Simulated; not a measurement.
# GdIn5Rh: parallel and opposed starts

Wanted: the moments of GdIn5Rh and the energy of each order that was tried.

Main program and level: unnamed code; PBE with U = 6 eV on Gd f; plane-wave spin-polarised DFT, collinear, PAW, self-consistent single point; PAW set soft_1.

Report form: the programs' logs are mostly left out.

In doubt: couplings from runs with rigid moments are approximate, which bears on exchange couplings and what follows from them.

### 1. The starting structure

It takes space group P4/mmm (No. 123, tetragonal). Conventional cell: a = 4.646 Å, b = 4.646 Å, c = 7.472 Å, α = 90.00°, β = 90.00°, γ = 90.00°. Nearest to Gd lie 12 In at 3.24 to 3.29 Å. Nearest to In lie 2 Rh at 2.75 Å and 7 In at 2.96 to 3.29 Å and 2 Gd at 3.24 Å. In has 8 In at 3.24 Å and 4 Gd at 3.29 Å nearest. Nearest to Rh lie 8 In at 2.75 Å. Farther neighbours are not listed.

### 2. Order 1, typed as ferro +

The first start has every moment pointing the same way.

input.yaml

```yaml
crystal:
  lattice:
    - [4.64585129, 0.0, 0.0]
    - [0.0, 4.64585129, 0.0]
    - [0.0, 0.0, 7.47232489]
  atoms:
    - { symbol: Gd, position: [0.0, 0.0, 0.0], spin: 7.0 }
    - { symbol: In, position: [0.0, 0.5, 0.30212564] }
    - { symbol: In, position: [0.0, 0.5, 0.69787436] }
    - { symbol: In, position: [0.5, 0.0, 0.30212564] }
    - { symbol: In, position: [0.5, 0.0, 0.69787436] }
    - { symbol: In, position: [0.5, 0.5, 0.0] }
    - { symbol: Rh, position: [0.0, 0.0, 0.5] }
magnetization:
  spin_polarized: true
kpoints:
  mp_grid: { grid: [8, 8, 4] }
hamiltonian:
  xc: pbe
  hubbard:
    sites: [{ species: Gd, l: f, u_eff: 6.0 }]
    projectors: ortho-atomic
  pseudopotentials: { kind: paw, paw: { folder: soft_1 } }
scf:
  occupations: { method: fermi_dirac, width: 0.05 }
  lower_state_search: "off"
checkpoint:
  write: ground.run
  compress: false
  write_wavefunctions: false
  write_every: 100000
output:
  write_density: true
  write_potential: true
  elf: true
  volumetric_format: npy
```

Run with:

```
> dft run input.yaml --threads 8 --pin off --max-ram 15360MiB --backend cpu --events-out ev --progress --plain --runs-dir out
```

Wall time 13 s (8 threads of Arm Neoverse V2, shared host); peak memory 1.4 GiB.

Site moment by atom:

| atom | site moment (μB) |
| --- | --- |
| Gd1 | 7.13 |
| In2 | -0.01 |
| In3 | -0.01 |
| In4 | -0.01 |
| In5 | -0.01 |
| In6 | -0.02 |
| Rh7 | -0.02 |

The run ends ferromagnetic, with moments up to 7.13 μB.

Spin density in the ac plane at fractional y = 0.000, with atoms of Gd and In and Rh within 0.2 Å of it.

Values in e/Å³, 22 rows by 14 columns, each cell a mean:
```
10  5  1  0  0  0  0  0  0  0  0  0  2  7
 2  1  0  0  0  0  0  0  0  0  0  0  0  2
 0  0  0  0  0  0  0  0  0  0  0  0  0  0
 0  0  0  0  0  0  0  0  0  0  0  0  0  0
 0  0  0  0  0  0  0  0  0  0  0  0  0  0
 0  0  0  0  0  0  0  0  0  0  0  0  0  0
 0  0  0  0  0  0  0  0  0  0  0  0  0  0
 0  0  0  0  0  0  0  0  0  0  0  0  0  0
 0  0  0  0  0  0  0  0  0  0  0  0  0  0
 0  0  0  0  0  0  0  0  0  0  0  0  0  0
 0  0  0  0  0  0  0  0  0  0  0  0  0  0
 0  0  0  0  0  0  0  0  0  0  0  0  0  0
 0  0  0  0  0  0  0  0  0  0  0  0  0  0
 0  0  0  0  0  0  0  0  0  0  0  0  0  0
 0  0  0  0  0  0  0  0  0  0  0  0  0  0
 0  0  0  0  0  0  0  0  0  0  0  0  0  0
 0  0  0  0  0  0  0  0  0  0  0  0  0  0
 0  0  0  0  0  0  0  0  0  0  0  0  0  0
 0  0  0  0  0  0  0  0  0  0  0  0  0  0
 1  0  0  0  0  0  0  0  0  0  0  0  0  1
 6  3  0  0  0  0  0  0  0  0  0  0  1  4
14  7  1  0  0  0  0  0  0  0  0  0  3 10
```
Columns run along a (4.6 Å), rows up along c (7.5 Å). Atoms in or near the plane, at fractional coordinates: Gd at (0.00, 0.00), In at (0.50, 0.30), In at (0.50, 0.70), Rh at (0.00, 0.50).

Valence density in the ac plane at fractional y = 0.000, with atoms of Gd and In and Rh within 0.2 Å of it. It is the smooth field of the valence electrons, not physical close to the nuclei.

Values in e/Å³, 22 rows by 14 columns, each cell a mean:
```
12  7  2  0  0  0  0  0  0  0  0  1  4  9
 5  3  1  0  0  0  0  0  0  0  0  1  2  4
 1  1  0  0  0  0  0  0  0  0  0  0  0  1
 0  0  0  0  0  0  1  1  0  0  0  0  0  0
 0  0  0  0  0  1  3  3  2  1  0  0  0  0
 0  0  0  0  1  3  6  8  5  2  0  0  0  0
 0  0  0  0  1  4  8 10  6  2  0  0  0  0
 1  0  0  0  1  2  5  6  4  1  0  0  0  0
 3  2  1  0  0  1  2  2  1  1  0  0  1  2
 9  5  2  0  0  0  0  0  0  0  0  1  3  7
13  9  3  1  0  0  0  0  0  0  0  1  5 11
11  7  2  1  0  0  0  0  0  0  0  1  4  9
 5  3  1  0  0  0  1  1  1  0  0  1  2  4
 1  1  0  0  0  2  4  4  3  1  0  0  1  1
 0  0  0  0  1  3  7  9  6  2  0  0  0  0
 0  0  0  0  1  3  8  9  6  2  0  0  0  0
 0  0  0  0  0  2  4  5  3  1  0  0  0  0
 0  0  0  0  0  1  1  1  1  0  0  0  0  0
 1  0  0  0  0  0  0  0  0  0  0  0  0  0
 3  2  1  0  0  0  0  0  0  0  0  0  1  2
 9  5  2  0  0  0  0  0  0  0  0  1  3  7
15  9  3  1  0  0  0  0  0  0  0  1  5 12
```
Columns run along a (4.6 Å), rows up along c (7.5 Å). Atoms in or near the plane, at fractional coordinates: Gd at (0.00, 0.00), In at (0.50, 0.30), In at (0.50, 0.70), Rh at (0.00, 0.50).

ELF in the ac plane at fractional y = 0.000, with atoms of Gd and In and Rh within 0.2 Å of it. It is the smooth field of the valence electrons, not physical close to the nuclei.

Ten even steps from '_' (0.01) to '@' (0.76), each cell a mean:
```
++@@@@==..::----::....##@@##
@@@@##::..--======::..==%%@@
##**--..--==========::::==**
......::==------------::....
..::--==----::..::------::..
----==----::______::--====--
----==----..______::--==----
----------::____..::--------
**++--------::::::------==**
@@##++------------------**%%
@@%%**--======--====--==##@@
@@%%++--====------==--==##@@
##**==--------::--------++##
==--------::....::::------==
::--------..______::--==----
----==----..______::--====--
::::--==--::..__..----==--::
....::--------------==::....
==--..::--==------==--..::==
@@%%++::::--======--..--##@@
%%@@@@--..::--==--....**@@@@
..##@@++....----::..::##@@++
```
Columns run along a (4.6 Å), rows up along c (7.5 Å). Atoms in or near the plane, at fractional coordinates: Gd at (0.00, 0.00), In at (0.50, 0.30), In at (0.50, 0.70), Rh at (0.00, 0.50).

### 3. Start 2: antiferro q=(0,1/2,0) +−

Wavevectors q are in fractions of the reciprocal vectors of the first cell as typed.

Opposed moments come next; the k mesh has the same density, so that energies compare.

This order needs a doubled cell of 14 atoms.

input.yaml, the sections that differ from step 2:

```yaml
crystal:
  lattice:
    - [4.64585129, 0.0, 0.0]
    - [0.0, 9.29170258, 0.0]
    - [0.0, 0.0, 7.47232489]
  atoms:
    - { symbol: Gd, position: [0.0, 0.0, 0.0], spin: 7.0 }
    - { symbol: Gd, position: [0.0, 0.5, 0.0], spin: -7.0 }
    - { symbol: In, position: [0.0, 0.25, 0.30212564] }
    - { symbol: In, position: [0.0, 0.75, 0.30212564] }
    - { symbol: In, position: [0.0, 0.25, 0.69787436] }
    - { symbol: In, position: [0.0, 0.75, 0.69787436] }
    - { symbol: In, position: [0.5, 0.0, 0.30212564] }
    - { symbol: In, position: [0.5, 0.5, 0.30212564] }
    - { symbol: In, position: [0.5, 0.0, 0.69787436] }
    - { symbol: In, position: [0.5, 0.5, 0.69787436] }
    - { symbol: In, position: [0.5, 0.25, 0.0] }
    - { symbol: In, position: [0.5, 0.75, 0.0] }
    - { symbol: Rh, position: [0.0, 0.0, 0.5] }
    - { symbol: Rh, position: [0.0, 0.5, 0.5] }
kpoints:
  mp_grid: { grid: [8, 4, 4] }
# magnetization, hamiltonian, scf, checkpoint: as in step 2
# output: removed
```

The job ended after 26 s (8 threads; peak memory 4.1 GiB; 3.4 min of CPU time).

Site moment by atom:

| atom | site moment (μB) |
| --- | --- |
| Gd1 | 7.17 |
| Gd2 | -7.17 |
| In3 | 0.00 |
| In4 | 0.00 |
| In5 | 0.00 |
| In6 | 0.00 |
| In7 | -0.01 |
| In8 | 0.01 |
| In9 | -0.01 |
| In10 | 0.01 |
| In11 | 0.00 |
| In12 | 0.00 |
| Rh13 | 0.01 |
| Rh14 | -0.01 |

The run ends antiferromagnetic, with moments up to 7.17 μB, 1.36 meV an atom below the first run in free energy.

### 4. Run 3 (antiferro q=(1/2,1/2,0) +−)

The density is converged from the given moments; the state reached depends on that start.

This order needs a doubled cell of 14 atoms.

This run holds the same structure in another cell (a 4.646 → 9.292 Å, b 9.292 → 6.570 Å, γ 90.0 → 45.0°).

input.yaml, the sections that differ from step 3:

```yaml
crystal:
  lattice:
    - [9.29170258, 0.0, 0.0]
    - [4.64585129, 4.64585129, 0.0]
    - [0.0, 0.0, 7.47232489]
  atoms:
    - { symbol: Gd, position: [0.0, 0.0, 0.0], spin: 7.0 }
    - { symbol: Gd, position: [0.5, 0.0, 0.0], spin: -7.0 }
    - { symbol: In, position: [0.75, 0.5, 0.30212564] }
    - { symbol: In, position: [0.25, 0.5, 0.30212564] }
    - { symbol: In, position: [0.75, 0.5, 0.69787436] }
    - { symbol: In, position: [0.25, 0.5, 0.69787436] }
    - { symbol: In, position: [0.25, 0.0, 0.30212564] }
    - { symbol: In, position: [0.75, 0.0, 0.30212564] }
    - { symbol: In, position: [0.25, 0.0, 0.69787436] }
    - { symbol: In, position: [0.75, 0.0, 0.69787436] }
    - { symbol: In, position: [0.0, 0.5, 0.0] }
    - { symbol: In, position: [0.5, 0.5, 0.0] }
    - { symbol: Rh, position: [0.0, 0.0, 0.5] }
    - { symbol: Rh, position: [0.5, 0.0, 0.5] }
kpoints:
  mp_grid: { grid: [4, 8, 4] }
# magnetization, hamiltonian, scf, checkpoint: as in step 3
```

Elapsed: 16 s, on 8 threads; peak memory 3.2 GiB.

Site moment by atom:

```csv
atom,site moment (μB)
Gd1,7.16
Gd2,-7.16
In3,0.00
In4,0.00
In5,0.00
In6,0.00
In7,0.00
In8,0.00
In9,0.00
In10,0.00
In11,0.00
In12,0.00
Rh13,0.01
Rh14,-0.01
```

The run ends antiferromagnetic, with moments up to 7.16 μB, 0.816 meV an atom below the first run in free energy.

### 5. Ranking

Lowest of the starts tried; no proof of the ground state. Ranking, by row:

```
               typed order        final state  order kept  energy over the lowest (meV an atom)  energy (meV a magnetic atom)  largest moment (μB)  net moment (μB a cell)  atoms
  antiferro q=(0,1/2,0) +-  antiferromagnetic         yes                                     0                             0                7.168                       0     14
antiferro q=(1/2,1/2,0) +-  antiferromagnetic         yes                                 0.547                         3.828                7.159                       0     14
                   ferro +      ferromagnetic         yes                                 1.363                         9.542                7.134                   7.124      7
```

### 6. Do the couplings give these energies?

Couplings from a run on the lowest state (rigid moments), the nearest shells, then any above a tenth of the largest J:

| pair | distance (Å) | mean J (meV) | range within the shell (meV) |
| --- | --- | --- | --- |
| Gd–Gd | 4.65 | -0.672 | 0.17 |
| Gd–Gd | 6.57 | -0.713 | 0 |
| Gd–Gd | 7.47 | -0.356 | 0 |
| Gd–Gd | 8.80 | 0.00568 | 0 |
| Gd–Gd | 9.29 | 0.0272 | 0 |
| Gd–Gd | 9.95 | 0.0462 | 0 |

With E = −Σ J e·e over ordered pairs, summed pair by pair out to 10.39 Å, the orders cost (meV a magnetic atom):

```csv
typed order,self-consistent,from the couplings
"antiferro q=(0,1/2,0) +-",0.0,0.0
"antiferro q=(1/2,1/2,0) +-",3.8,2.8
ferro +,9.5,7.9
```

### 7. What came out

| Property | Result |
| --- | --- |
| lowest state found | antiferromagnetic (typed antiferro q=(0,1/2,0) +−) |
| largest site moment in that state | 7.17 μB |
| net moment a cell in that state | 0 μB |
| next state | antiferromagnetic, 3.83 meV a magnetic atom higher |

In words: Of the runs that finished, the antiferromagnetic state from the start «antiferro q=(0,1/2,0) +−» lies lowest, with moments up to 7.17 μB, 3.8 meV a magnetic atom below the next, another antiferromagnetic state. The moments on Gd change by no more than 1 % between the orders, so they keep their size. A coupling run on the lowest state with moments reads a negative rotation (-8.2 meV a cell at q = (0.00, 0.00, -0.50) of its cell, a point of a coarse mesh), so another order, collinear or not, may lie lower; for orders in the ranking the self-consistent energies outweigh this reading. The couplings rank the orders as the self-consistent runs do; the largest miss is 1.69 meV, on an order at 9.54 meV.

To bear in mind: Only free energies at a smearing of 0.05 eV are compared; with states at the Fermi level the differences shift at zero width. Only 3 distinct collinear end states were compared; further patterns, canted and longer-period orders are not in the ranking. The cell is a computed entry of a database, at its computed volume; whether it is the phase that this substance takes at low temperature was not checked, so the results belong to this structure alone. The program's own search for lower states was off in the run that this rests on. The 4f shell is half filled, so it carries no orbital moment to first order.

[Logs and program files are shortened in this print: banners, set-up blocks, solver, clock and traceback lines can be left out without a mark of their own.]

[Logs are printed without paths, hosts, clocks, repeated set-up lines and the standing remarks that a program may print on its own settings, such as how far it seeks lower states.]

[Hosts, paths, dates, database ids (printed as entryN), source tags and the programs' standing remarks are cut or masked in the printed files.]

[Where a cell is said to come from a database of computed structures, the database is the Materials Project.]
